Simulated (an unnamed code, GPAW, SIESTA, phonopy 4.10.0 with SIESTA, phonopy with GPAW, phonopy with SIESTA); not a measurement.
# GaAs (F-43m): zone-centre modes from displaced atoms, part 2 of 2

Aim: the zone-centre modes of GaAs (F-43m) from the forces on displaced atoms, in more than one program.

GPAW 26.7.0; DFT LDA, scalar-relativistic, plane waves, GPAW PAW setups (first level; the others are named where they enter).

So far. Step 5 (From forces to phonons, GPAW LDA (own cell)): The lowest optical mode at Γ lies at 274 cm⁻¹. Step 7 (Forces on displaced atoms, SIESTA LDA DZP (own cell)): The largest force component is 0.14 eV/Å.

### Step 8. Force constants by phonopy, SIESTA LDA DZP (own cell)

Level of this step: DFT LDA, numerical atomic orbitals (DZP), PseudoDojo norm-conserving pseudopotentials converted to PSML (phonopy 4.10.0 with SIESTA).

phonons.py

```python
import numpy as np
import phonopy

ph = phonopy.load('phonopy_disp.yaml', produce_fc=False, is_nac=False)
f = np.load('forces.npy')
ph.forces = f - f.mean(axis=1, keepdims=True)
ph.produce_force_constants()
ph.symmetrize_force_constants()
ph.run_qpoints([[0, 0, 0]])
print('THz', np.round(ph.qpoints.frequencies[0], 3))
ph.set_irreps([0, 0, 0], degeneracy_tolerance=0.05)
ph.show_irreps()
```

Started as:

```console
$ python phonons.py
```

The log of the run:

```text
THz [0.    0.    0.    8.212 8.212 8.212]

-------------------------------
  Irreducible representations
-------------------------------
q-point: [0. 0. 0.]
Point group: -43m
Point group at q-point: -43m

Original rotation matrices:

     1         2         3         4         5         6
 --------  --------  --------  --------  --------  --------
  1  0  0   0  1  0   0  0  1  -1 -1 -1  -1 -1 -1   1  0  0
  0  1  0   0  0  1  -1 -1 -1   1  0  0   0  0  1  -1 -1 -1
  0  0  1  -1 -1 -1   1  0  0   0  1  0   0  1  0   0  0  1

     7         8         9        10        11        12
 --------  --------  --------  --------  --------  --------
  0  1  0   0  0  1  -1 -1 -1   1  0  0   0  1  0   0  0  1
  1  0  0   0  1  0   1  0  0   0  1  0   0  0  1  -1 -1 -1
 -1 -1 -1   1  0  0   0  0  1  -1 -1 -1   1  0  0   0  1  0

    13        14        15        16        17        18
 --------  --------  --------  --------  --------  --------
  1  0  0   0  1  0   0  0  1  -1 -1 -1   0  1  0   0  0  1
 -1 -1 -1   1  0  0   0  1  0   0  0  1  -1 -1 -1   1  0  0
  0  1  0   0  0  1  -1 -1 -1   1  0  0   0  0  1  -1 -1 -1

    19        20        21        22        23        24
 --------  --------  --------  --------  --------  --------
 -1 -1 -1   1  0  0   0  0  1  -1 -1 -1   1  0  0   0  1  0
  0  1  0   0  0  1   1  0  0   0  1  0   0  0  1  -1 -1 -1
  1  0  0   0  1  0   0  1  0   0  0  1  -1 -1 -1   1  0  0

Transformation matrix:

 0.000  0.500  0.500
-0.500 -0.500  0.000
 0.500  0.000  0.500

Rotation matrices after transformation matrix:

     E        S4        C2        S4        C2        sgd
 --------  --------  --------  --------  --------  --------
  1  0  0   0  1  0  -1  0  0   0 -1  0   1  0  0   0  1  0
  0  1  0  -1  0  0   0 -1  0   1  0  0   0 -1  0   1  0  0
  0  0  1   0  0 -1   0  0  1   0  0 -1   0  0 -1   0  0  1

    C2        sgd       C3        sgd       C3        S4
 --------  --------  --------  --------  --------  --------
 -1  0  0   0 -1  0   0  0  1   0  0 -1   0  0  1   0  0 -1
  0  1  0  -1  0  0   1  0  0   0  1  0  -1  0  0   0 -1  0
  0  0 -1   0  0  1   0  1  0  -1  0  0   0 -1  0   1  0  0

    C3        sgd       C3        S4        C3        S4
 --------  --------  --------  --------  --------  --------
  0  0 -1   0  0  1   0  0 -1   0  0  1   0  1  0  -1  0  0
  1  0  0   0  1  0  -1  0  0   0 -1  0   0  0  1   0  0 -1
  0 -1  0   1  0  0   0  1  0  -1  0  0   1  0  0   0  1  0

    C3        sgd       C3        sgd       C3        S4
 --------  --------  --------  --------  --------  --------
  0 -1  0   1  0  0   0 -1  0   1  0  0   0  1  0  -1  0  0
  0  0  1   0  0 -1   0  0 -1   0  0  1   0  0 -1   0  0  1
 -1  0  0   0 -1  0   1  0  0   0  1  0  -1  0  0   0 -1  0

Character table:

  1 (  -0.000): T2
    ( 3,   0.0) ( 1, 180.0) ( 1, 180.0) ( 1, 180.0) ( 1, 180.0) ( 1,   0.0)
    ( 1, 180.0) ( 1,   0.0) ( 0,   0.0) ( 1,   0.0) ( 0,   0.0) ( 1, 180.0)
    ( 0,   0.0) ( 1,   0.0) ( 0,   0.0) ( 1, 180.0) ( 0,   0.0) ( 1, 180.0)
    ( 0,   0.0) ( 1,   0.0) ( 0,   0.0) ( 1,   0.0) ( 0,   0.0) ( 1, 180.0)

  4 (   8.212): T2
    ( 3,   0.0) ( 1, 180.0) ( 1, 180.0) ( 1, 180.0) ( 1, 180.0) ( 1,   0.0)
    ( 1, 180.0) ( 1,   0.0) ( 0,   0.0) ( 1,   0.0) ( 0,   0.0) ( 1, 180.0)
    ( 0,   0.0) ( 1,   0.0) ( 0,   0.0) ( 1, 180.0) ( 0,   0.0) ( 1, 180.0)
    ( 0,   0.0) ( 1,   0.0) ( 0,   0.0) ( 1,   0.0) ( 0,   0.0) ( 1, 180.0)
```

Worked out from the results:

| Property | Result |
| --- | --- |
| highest optical zone-centre mode (no LO-TO term) | 273.9 cm⁻¹ |
| lowest optical zone-centre mode | 273.9 cm⁻¹ |

No LO-TO term; unit eigenvectors of the mass-weighted matrix. Modes at Γ, with each element's share of the kinetic energy:

```
mode  frequency (cm⁻¹)  symmetry  Ga %  As %
   1               0.0        T2    48    52
   2               0.0        T2    48    52
   3               0.0        T2    48    52
   4             273.9        T2    52    48
   5             273.9        T2    52    48
   6             273.9        T2    52    48
```

The highest optical mode goes from 274.3 cm⁻¹ in the first level to 273.9 cm⁻¹, in a cell 0.2 % larger.

### Step 9. The two compared: GPAW LDA 600 (own cell) and SIESTA LDA DZP (own cell)

Modes are matched by rank at each shared wavevector, so modes of unlike symmetry can be paired where their order differs.

Worked out from the results:

```yaml
root_mean_square_difference: 0.39 cm⁻¹
largest_difference: 0.39 cm⁻¹
```

Mode numbers are those of the first run; the acoustic modes at Γ are left out. Frequencies side by side, by row:

```
q (reciprocal lattice)  mode  GPAW LDA 600 (own cell) (cm⁻¹)  SIESTA LDA DZP (own cell) (cm⁻¹)
                 0 0 0     4                           274.3                             273.9
                 0 0 0     5                           274.3                             273.9
                 0 0 0     6                           274.3                             273.9
```

The largest difference on the solved modes is 0.39 cm⁻¹, 0.14 % of the first level's highest frequency.

### Step 10. All levels side by side

Results are set side by side.

Optical modes at the zone centre, no LO-TO term. Levels:

| level | volume (Å³/atom) | highest (cm⁻¹) | median (cm⁻¹) | lowest optical (cm⁻¹) | imaginary modes |
| --- | --- | --- | --- | --- | --- |
| GPAW LDA 600 (own cell) | 22.33 | 274.3 | 274.3 | 274.3 | 0 |
| SIESTA LDA DZP (own cell) | 22.38 | 273.9 | 273.9 | 273.9 | 0 |

The highest mode spans 273.9 to 274.3 cm⁻¹ over the rows.

### Step 11. Summary of results

```yaml
space_group_after_relaxation: F-43m
highest_and_lowest_optical_mode_gpaw_lda_600_own_cell: 274 and 274 cm⁻¹
highest_and_lowest_optical_mode_siesta_lda_dzp_own_cell: 274 and 274 cm⁻¹
highest_optical_zone_centre_mode_no_lo_to_term_first_level: 274.3 cm⁻¹
```

In words: With GPAW LDA the optical modes of GaAs at the zone centre lie at 274 cm⁻¹, so it is stable at Γ. Without the LO-TO term the highest polar mode is the transverse one. Each in its own relaxed cell, SIESTA LDA DZP misses GPAW LDA 600 by 0.14 % of its highest frequency (root mean square). Where modes are paired by rank, a crossing of modes can hide larger changes than these shares show. No row of the table has an imaginary mode at the zone centre; other wavevectors were not solved. No LO-TO term was added to the displaced-cell results, so polar modes near Γ lack their splitting. These are harmonic frequencies at zero temperature: anharmonic shifts and linewidths and thermal expansion are left out.

Wall times in the study that this comes from, which may hold more runs than are used here (LDA, GaAs, 2 atoms), on shared hosts:

| program | run | k-mesh | cutoff | basis | supercell | hardware | wall time |
| --- | --- | --- | --- | --- | --- | --- | --- |
| unnamed code | SCF | 6×6×6 | 420 eV | – | – | 4 threads of Intel Xeon Platinum 8488C (Sapphire Rapids) | 6.3 s |

[Host names and launcher messages were left out of these logs when they were recorded.]

[Logs are printed without paths, hosts, clocks, repeated set-up lines and the standing remarks that a program may print on its own settings, such as how far it seeks lower states.]

[Hosts, paths, dates, database ids (printed as entryN), source tags and the programs' standing remarks are cut or masked in the printed files.]
